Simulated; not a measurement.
# WSe2 (layers cut from the bulk crystal): the gap up the ladder of methods

What gap does each level of theory give for WSe2 (layers cut from the bulk crystal), and in what time?

Program: an electronic-structure code. Level of theory: density functionals, hybrids and G0W0, plane waves, PAW. Results are calculated unless marked as measured.

### Step 1. The starting structure

The cell holds 6 atoms: 4 Se and 2 W. Cell: a = 3.236 Å, b = 3.236 Å, c = 42.300 Å, α = 90.0°, β = 90.0°, γ = 120.0°. It derives from WSe2. Regions: layer 1, 3 atoms (2 Se and 1 W); layer 2, 3 atoms (2 Se and 1 W). Vacuum lies along c.

The structure was relaxed with PBEsol-D3(BJ). At the settings of the band run the largest force is still 0.10 eV/Å. The runs that relaxed it are not among those shown. Spin-orbit coupling is left out unless a step names it. The Coulomb interaction is cut off across the vacuum.

The logs state that the PAW files were generated under PBE.

### Step 2. PBEsol on the 6×6×1 mesh

Levels along a band path and on the mesh show where this functional puts the band edges.

This step: DFT, PBEsol, plane waves, PAW; PAW set soft_1.

File input.yaml:

```yaml
crystal:
  lattice:
    - [3.2356349144, 0.0, 0.0]
    - [-1.6178174572, 2.8021420333, 0.0]
    - [0.0, 0.0, 42.3]
  atoms:
    - { symbol: Se, position: [0.3333333333, 0.6666666667, 0.3868597119] }
    - { symbol: W, position: [0.6666666667, 0.3333333333, 0.4265890927] }
    - { symbol: Se, position: [0.3333333333, 0.6666666667, 0.4663329842] }
    - { symbol: Se, position: [0.6666666667, 0.3333333333, 0.5336670158] }
    - { symbol: W, position: [0.3333333333, 0.6666666667, 0.5734109073] }
    - { symbol: Se, position: [0.6666666667, 0.3333333333, 0.6131402881] }
  periodic: [true, true, false]
kpoints:
  mp_grid: { grid: [6, 6, 1] }
  band_path:
    path:
      - [0, 0, 0]
      - [0.5, 0, 0]
      - [0.3333333333333, 0.3333333333333, 0]
      - [0, 0, 0]
    npoints: 10
hamiltonian:
  xc: pbesol
  pseudopotentials: { kind: paw, paw: { folder: soft_1 }, xc_functional: pbe }
scf:
  occupations: { method: fermi_dirac, width: 0.02 }
  n_extra_bands: 6
output:
  eigenvalues: true
  forces: true
  stress: true
  write_density: true
  write_potential: true
  elf: true
  volumetric_format: npy
```

Launch:

```sh
dft run input.yaml --threads 2 --pin off --max-ram 92160MiB --backend cuda --events-out ev --progress --plain --runs-dir out --devices 1 --max-vram 13GiB
```

Numbers of over 12 decimals in the logs are rounded to 6 here.

The program printed:

```text
scf.n_extra_bands = 6 over 46 filled bands (N_el = 92.0): the run solves 52 bands
GPUs: using 1 of 1 available (devices: 1).
Engine: dft, x86_64-unknown-linux-gnu
Pseudopotentials: kind: paw
Pseudopotential: Se, paw, valence charge 16, recommended cutoff 420 eV (normal), soft_1/Se.paw
Pseudopotential: W, paw, valence charge 14, recommended cutoff 420 eV (normal), soft_1/W.paw
Functional definition: PBEsol
  exchange = pbesol_x
  correlation = pbesol_c
device memory: the entry about to start is reckoned to put 4.1 GiB on a device that reports 55.5 GiB free (of which the cap on the GPU budget leaves the run 13.0 GiB)
GPU FFT provider: cuFFT
GPU libraries: cuBLAS 13.8.2, cuFFT 12.4.0, cuSOLVER 12.3.4
Crystal: 6 atoms, lattice volume = 383.522 Å³
Basis set: ecut = 420 eV, 7641 PW (Γ), exchange–correlation on 48×48×576 points (8 copies of the dense FFT grid, shifted against one another)
Bands: 52, of which v1, the nominal top of the filled ones, is band 46 counted from 1 (45 counted from 0)
Symmetry: 12 space group operations
Space group: P-3m1 (ITA 164), of the structure as read, at distance tolerance 7.3e-5 Å
k-points: 7 of 36
Non-local potential: Se, projectors of the file, l = 0: 2, l = 1: 2, l = 2: 3, l = 3: 1
Non-local potential: W, projectors of the file, l = 0: 3, l = 1: 2, l = 2: 2, l = 3: 1
PAW form: soft (Blöchl's): semilocal exchange-correlation on the pseudo side does not see the compensation charge
PAW frozen core: Se, regenerated for the run's functional, and the local potential with it (the file was generated under x = pbe(κ = 0.804, μ = 0.219515), c = pbe(β = 0.066725))
PAW frozen core: W, regenerated for the run's functional, and the local potential with it (the file was generated under x = pbe(κ = 0.804, μ = 0.219515), c = pbe(β = 0.066725))
PAW one-centre angular grid: Se, 590 points (default); XC on 64 Gauss nodes
PAW one-centre angular grid: W, 590 points (default); XC on 64 Gauss nodes
Initial density: superposition of atomic densities (neutral atoms: chi_scale 0, normalization atom)
Initial wavefunctions: pseudopotential atomic-orbital guess
GPU buffer pool allocated for 165888 grid points (all kernels)
GPU transforms: local potential and band sums: pruned to the plane-wave sphere, on 24×24×288
Functional: x = pbesol(κ = 0.804, μ = 0.123457), c = pbesol(β = 0.046)
iter 1 solved again at ethr=2.79e-3 eV; its pass at ethr=3.10e-3 eV (dr2=2.56e0 eV) is discarded
SCF iter   1: F=—  HF=-42216.212078 eV  |F-HF|=—  |Δ(HF+E_count)|=         —  Δρ=1.90e-2  dr2=2.52e0  ethr=2.79e-3  ⟨swp⟩=1.9  Hψ=2577  notcnv=0
preconditioner: auto → Resta (q_TF=auto, 2.151 Å⁻¹)  ε∞=2.9  [insulator: Δε(μ)=1.182 eV  Ē_g=8.261 eV  σ=0.020 eV  W_gap=1.00  n_scr=28 (ndim 8)  ℏωp=11.4 eV  f_vac=0.688  D(μ)=0.00/eV (n_scr^D=0)  ε∞_Penn≈2.9  vacuum switching on, ρ_ref=4.9e-3 e/Å³]
SCF iter   2: F=—  HF=-42215.620094 eV  |F-HF|=—  |Δ(HF+E_count)|=   5.92e-1  Δρ=1.07e-2  dr2=4.13e-1  ethr=2.74e-3  ⟨swp⟩=3.3  Hψ=640  notcnv=0
SCF iter   3: F=—  HF=-42215.555371 eV  |F-HF|=—  |Δ(HF+E_count)|=   6.47e-2  Δρ=5.41e-3  dr2=4.26e-1  ethr=4.49e-4  ⟨swp⟩=4.0  Hψ=803  notcnv=0  defer=8
SCF iter   4: F=—  HF=-42215.494706 eV  |F-HF|=—  |Δ(HF+E_count)|=   6.07e-2  Δρ=1.55e-3  dr2=1.33e-2  ethr=4.49e-4  ⟨swp⟩=3.1  Hψ=506  notcnv=0  defer=8
SCF iter   5: F=—  HF=-42215.498179 eV  |F-HF|=—  |Δ(HF+E_count)|=   3.47e-3  Δρ=8.22e-4  dr2=2.69e-2  ethr=1.45e-5  ⟨swp⟩=4.3  Hψ=883  notcnv=0  defer=8
SCF iter   6: F=—  HF=-42215.496183 eV  |F-HF|=—  |Δ(HF+E_count)|=   2.00e-3  Δρ=2.58e-4  dr2=2.78e-4  ethr=1.45e-5  ⟨swp⟩=3.3  Hψ=541  notcnv=0  defer=8
SCF iter   7: F=—  HF=-42215.496210 eV  |F-HF|=—  |Δ(HF+E_count)|=   2.69e-5  Δρ=9.43e-5  dr2=9.26e-5  ethr=3.02e-7  ⟨swp⟩=3.6  Hψ=860  notcnv=0  defer=8
SCF iter   8: F=—  HF=-42215.496752 eV  |F-HF|=—  |Δ(HF+E_count)|=   5.43e-4  Δρ=2.50e-5  dr2=4.65e-6  ethr=1.01e-7  ⟨swp⟩=2.9  Hψ=667  notcnv=0  defer=8
SCF iter   9: F=—  HF=-42215.496753 eV  |F-HF|=—  |Δ(HF+E_count)|=   3.55e-7  Δρ=1.19e-5  dr2=7.47e-7  ethr=5.05e-9  ⟨swp⟩=3.6  Hψ=742  notcnv=0  defer=8
SCF iter  10: F=-42215.496753 eV  HF=-42215.496753 eV  |F-HF|=2.99e-8  |Δ(HF+E_count)|=   1.89e-7  Δρ=2.55e-6  dr2=7.62e-8  ethr=1.09e-10  ⟨swp⟩=23.0  Hψ=4349  notcnv=0
SCF 1 converged in 10 iterations: F = -42215.496753 eV  dr2 = 7.62e-8
[...]
device memory: the entry about to start is reckoned to put 2.9 GiB on a device that reports 56.4 GiB free (of which the cap on the GPU budget leaves the run 13.0 GiB)
NSCF: frozen V_eff on 31 k-points
WARN: The input density's exchange-correlation potential varies sharply where the density is thin. Do not read a vacuum level from v_tot or v_xc, or from such a field of the output density. On a cell that repeats whose density bears no net charge and no dipole along the vacuum's axis use v_es (v_loc + v_h of the components); under efield.dipole_correction with no amplitude use v_es + v_field, which holds any external [...]
SCF converged after 10 iterations
Free energy (F): -42215.496753 eV
Harris-Foulkes:  -42215.496753 eV  (|F-HF|=2.99e-8)
Internal energy: -42215.496753 eV  (E = F + TS)
E sigma→0 (E₀):  -42215.496753 eV
Fermi energy:    -4.312453 eV
--- Per-component energies (eV) ---
  E_band       = -3318.909125
  E_kinetic    = 1294.284618
  E_local      = -570075.766193  (includes V_loc(G=0)·N_el)
  E_nonlocal   = -1455.894811
  E_hartree    = 284415.679164
  E_xc         = -873.557705
  E_vxc        = -828.192572  (∫ρ·V_xc dr)
  E_paw        = -25247.276366  (= ΣΔE_a)
  E_vpaw       = -1084.661042  (= ΣTr[D̂ρ^β])
  E_aug_tail   = -0.001161  (compensation charges beyond the density's cutoff)
  E_ewald      = 269722.558177
  E_core_change = 4.477523  (= ΣΔE_core)
  E_smearing   = -0.000000  (= −TS)
  E_closure    = 0.000000  (closes the sum)
  Σ components = -42215.496753   (vs F -42215.496753, Δ=0.00e0)
--- Forces (eV/Å), atoms counted from 1 ---
  atom   1  Se     0.00000000     0.00000000    -0.09523706
  atom   2  W      0.00000000    -0.00000000    -0.09939931
  atom   3  Se    -0.00000000     0.00000000    -0.03545886
  atom   4  Se    -0.00000000    -0.00000000     0.03545886
  atom   5  W      0.00000000     0.00000000     0.09939931
  atom   6  Se    -0.00000000    -0.00000000     0.09523706
  max |Σ_I F_I| component: 1.50e-17 eV/Å
--- 2D stress c σ (N/m, compression-positive) ---
        4.130194       0.000000       0.000000
        0.000000       4.130194       0.000000
        0.000000       0.000000       0.000000
  P = ½ c Tr σ = 4.1302 N/m
--- Band table (eV; the first three rows and the last of 7) ---
  k-point 0: bands = [... 42 lower, -6.1883, -6.1883, -5.8266, -4.8569, -2.0388, -2.0388, -1.9512, -1.9512, ... 2 higher]
  k-point 1: bands = [... 42 lower, -6.5678, -6.2474, -5.8749, -5.5273, -3.0231, -2.7233, -2.4652, -2.4154, ... 2 higher]
  k-point 2: bands = [... 42 lower, -6.5323, -6.3368, -6.2626, -6.1231, -3.1172, -2.7351, -2.6855, -2.5799, ... 2 higher]
  k-point 6: bands = [... 42 lower, -7.4969, -7.4969, -5.2435, -5.0285, -3.2764, -3.2764, -2.8378, -1.9787, ... 2 higher]
```

The job ended after 6.6 s (1 × NVIDIA H100 80GB HBM3 (shared by 6 runs) with 2 threads of AMD EPYC 7R13 (Zen 3), shared host; peak memory 1.1 GiB; 5.8 s of CPU time).

Numbers from this step:

| Item | Value |
| --- | --- |
| filled bands | 46 |
| gap | 1.125 eV |
| valence top at | Γ |
| conduction bottom at | k = (0.167, 0.167, 0.000) |
| least direct gap | 1.752 eV |
| cell height | 42.3 Å |
| thickness between outer atoms | 9.572 Å |
| ionisation potential (top face) | 4.857 eV |
| electron affinity (top face) | 3.732 eV |

Over mesh and path the gap is 1.125 eV, from k = Γ to k = (0.167, 0.167, 0.000). The least direct gap found is 1.752 eV, at k = (0.333, 0.333, 0.000). The program's warnings for this run: xc potential rough in thin density.

### Step 3. PBEsol+SOC on the 6×6×1 mesh

This run has two-component orbitals with spin-orbit coupling.

This step: DFT, PBEsol with spin-orbit coupling, plane waves, PAW; PAW set soft_1.

Edit input.yaml of step 2 so:

```diff
@@ -17,13 +17,16 @@
     path:
-      - [0, 0, 0]
-      - [0.5, 0, 0]
-      - [0.3333333333333, 0.3333333333333, 0]
-      - [0, 0, 0]
-    npoints: 10
+      - [0.0, 0.0, 0.0]
+      - [0.5, 0.0, 0.0]
+      - [0.3333333333, 0.3333333333, 0.0]
+      - [0.1666666667, 0.1666666667, 0.0]
+    npoints: 1
 hamiltonian:
   xc: pbesol
-  pseudopotentials: { kind: paw, paw: { folder: soft_1 }, xc_functional: pbe }
+  pseudopotentials: { kind: paw_fr, paw: { folder: soft_1 }, xc_functional: pbe }
 scf:
   occupations: { method: fermi_dirac, width: 0.02 }
-  n_extra_bands: 6
+  n_extra_bands: 12
+magnetization:
+  noncollinear: true
+  spin_orbit: true
 output:
@@ -32,5 +35 @@
   stress: true
-  write_density: true
-  write_potential: true
-  elf: true
-  volumetric_format: npy
```

The program printed:

```text
[...]
GPUs: using 1 of 1 available (devices: 1).
[...]
non-collinear run that drives no moment, with spin-orbit: no starting moment large enough to seed its density (crystal.atoms[].spin), no starting occupations that ask for one, no magnetisation constraint and no magnetic field, so the semilocal B_xc is pinned to zero
[...]
GPU FFT provider: cuFFT
GPU libraries: cuBLAS 13.8.2, cuFFT 12.4.0, cuSOLVER 12.3.4
Crystal: 6 atoms, lattice volume = 383.522 Å³
Basis set: ecut = 420 eV, 7641 PW (Γ), exchange–correlation on 48×48×576 points (8 copies of the dense FFT grid, shifted against one another)
Bands: 104, of which v1, the nominal top of the filled ones, is band 92 counted from 1 (91 counted from 0)
Symmetry: 12 space group operations + 12 with time reversal
[...]
k-points: 7 of 36
[...]
atom   2  W      0.00000000    -0.00000000    -0.10050130
  atom   3  Se     0.00000000     0.00000000    -0.02185087
  atom   4  Se     0.00000000    -0.00000000     0.02185087
  atom   5  W      0.00000000     0.00000000     0.10050130
  atom   6  Se    -0.00000000    -0.00000000     0.10540238
  max |Σ_I F_I| component: 1.39e-17 eV/Å
--- 2D stress c σ (N/m, compression-positive) ---
        4.096726       0.000000       0.000000
        0.000000       4.096726       0.000000
        0.000000       0.000000       0.000000
  P = ½ c Tr σ = 4.0967 N/m
--- Band table (eV; the first three rows and the last of 7) ---
  k-point 0: bands = [... 88 lower, -5.7018, -5.7018, -4.7969, -4.7969, -2.1872, -2.1872, -2.1186, -2.1186, ... 8 higher]
  k-point 1: bands = [... 88 lower, -5.8114, -5.8114, -5.4808, -5.4808, -3.0216, -3.0216, -2.7315, -2.7315, ... 8 higher]
  k-point 2: bands = [... 88 lower, -6.1537, -6.1537, -6.0299, -6.0299, -3.1433, -3.1433, -2.7980, -2.7980, ... 8 higher]
  k-point 6: bands = [... 88 lower, -5.3630, -5.3630, -4.8782, -4.8782, -3.3558, -3.3558, -3.2772, -3.2772, ... 8 higher]
[key lines of the parts left out:]
SCF converged after 11 iterations
Magnetization: |M| = 0.0000 μB,  M = (+0.0000, +0.0000, +0.0000) μB
Free energy (F): -42264.387894 eV
Fermi energy:    -4.284570 eV
```

Elapsed: 13 s, on 1 × NVIDIA H100 80GB HBM3 (shared by 6 runs) with 2 threads; peak memory 1.2 GiB; 12 s of CPU time.

This step gave:

```yaml
gap: 1.060 eV
valence_top_at: Γ
conduction_bottom_at: k = (0.167, 0.167, 0.000)
least_direct_gap: 1.522 eV
cell_height: 42.3 Å
thickness_between_outer_atoms: 9.572 Å
ionisation_potential_top_face: 4.797 eV
electron_affinity_top_face: 3.737 eV
```

Over mesh and listed points the gap is 1.060 eV, from k = Γ to k = (0.167, 0.167, 0.000). The least direct gap found is 1.522 eV, at k = (0.333, 0.333, 0.000). PBEsol+SOC against PBEsol: 1.060 − 1.125 = −0.065 eV, with the same mesh, set of files (read in its fully relativistic form for the spin-orbit run) and cutoff, and both edges at the same k points. The spin-orbit run sees mesh and listed points alone, so its gap is an upper bound: the coupling can move an edge off these points, and the change over the zone, its sign included where it is small, is not known.

### Step 4. HSE06 on the 6×6×1 mesh

HSE06 mixes in a quarter of exact exchange at short range.

This step: DFT, HSE06, plane waves, PAW; PAW set soft_1.

input.yaml, the sections that differ from step 3:

```yaml
hamiltonian:
  xc: hse06
  pseudopotentials: { kind: paw, paw: { folder: soft_1 } }
scf:
  occupations: { method: fixed }
  n_extra_bands: 6
output:
  eigenvalues: true
  write_density: true
  write_potential: true
  elf: true
  volumetric_format: npy
# crystal, kpoints: as in step 3
# magnetization: removed
```

The program printed:

```text
[...]
GPUs: using 1 of 1 available (devices: 1).
[...]
davidson cushion auto → on  (no smearing: the cushion is to keep the highest requested band from converging to the state above it; pin scf.eigensolver.cushion to override)
[...]
GPU FFT provider: cuFFT
GPU libraries: cuBLAS 13.8.2, cuFFT 12.4.0, cuSOLVER 12.3.4
Crystal: 6 atoms, lattice volume = 383.522 Å³
Basis set: ecut = 420 eV, 7641 PW (Γ)
[...]
k-point 0: bands = [... 42 lower, -6.6626, -6.6626, -6.2275, -5.1734, -1.7073, -1.7073, -1.5991, -1.5991, ... 2 higher]
  k-point 1: bands = [... 42 lower, -7.1364, -6.8030, -6.3051, -5.9146, -2.7464, -2.4324, -2.1396, -2.0947, ... 2 higher]
  k-point 2: bands = [... 42 lower, -7.0433, -6.8420, -6.8219, -6.6695, -2.8456, -2.4548, -2.3869, -2.2867, ... 2 higher]
  k-point 6: bands = [... 42 lower, -8.1996, -8.1996, -5.5639, -5.3366, -3.0840, -3.0840, -2.4992, -1.5704, ... 2 higher]
  the weakly bound empty levels are not read free of the cell's end (exact_exchange)
[key lines of the parts left out:]
Free energy (F): -42659.192212 eV
Fermi energy:    -5.173404 eV
```

It took 35 s on 1 × NVIDIA H100 80GB HBM3 (shared by 6 runs) with 2 threads; peak memory 1.7 GiB.

Numbers from this step:

```
gap                             : 1.648 eV
valence top at                  : Γ
conduction bottom at            : k = (0.167, 0.167, 0.000)
least direct gap                : 2.253 eV
ionisation potential (top face) : 5.173 eV
electron affinity (top face)    : 3.525 eV
exact-exchange fraction         : 0.25
```

Over mesh and listed points the gap is 1.648 eV, from k = Γ to k = (0.167, 0.167, 0.000). The least direct gap found is 2.253 eV, at k = (0.333, 0.333, 0.000). HSE06 against PBEsol: 1.648 − 1.125 = +0.523 eV, with the same mesh, files and cutoff, and both edges at the same k points. The program's warnings for this run: xc potential rough in thin density.

(Continued in part 2 of 2.)

[Paths, hosts, dates, memory and timing lines, banners, echoed tables and standing remarks are left out of the program output.]

[Logs are printed without paths, hosts, clocks, repeated set-up lines and the standing remarks that a program may print on its own settings, such as how far it seeks lower states.]

[Runs of the session that timed out or met a known fault of the program may be left out.]

[Cells called generated may have been cut or substituted from an entry of the Crystallography Open Database or the Materials Project.]

[Hosts, paths, dates, database ids (printed as entryN), source tags and the programs' standing remarks are cut or masked in the printed files.]
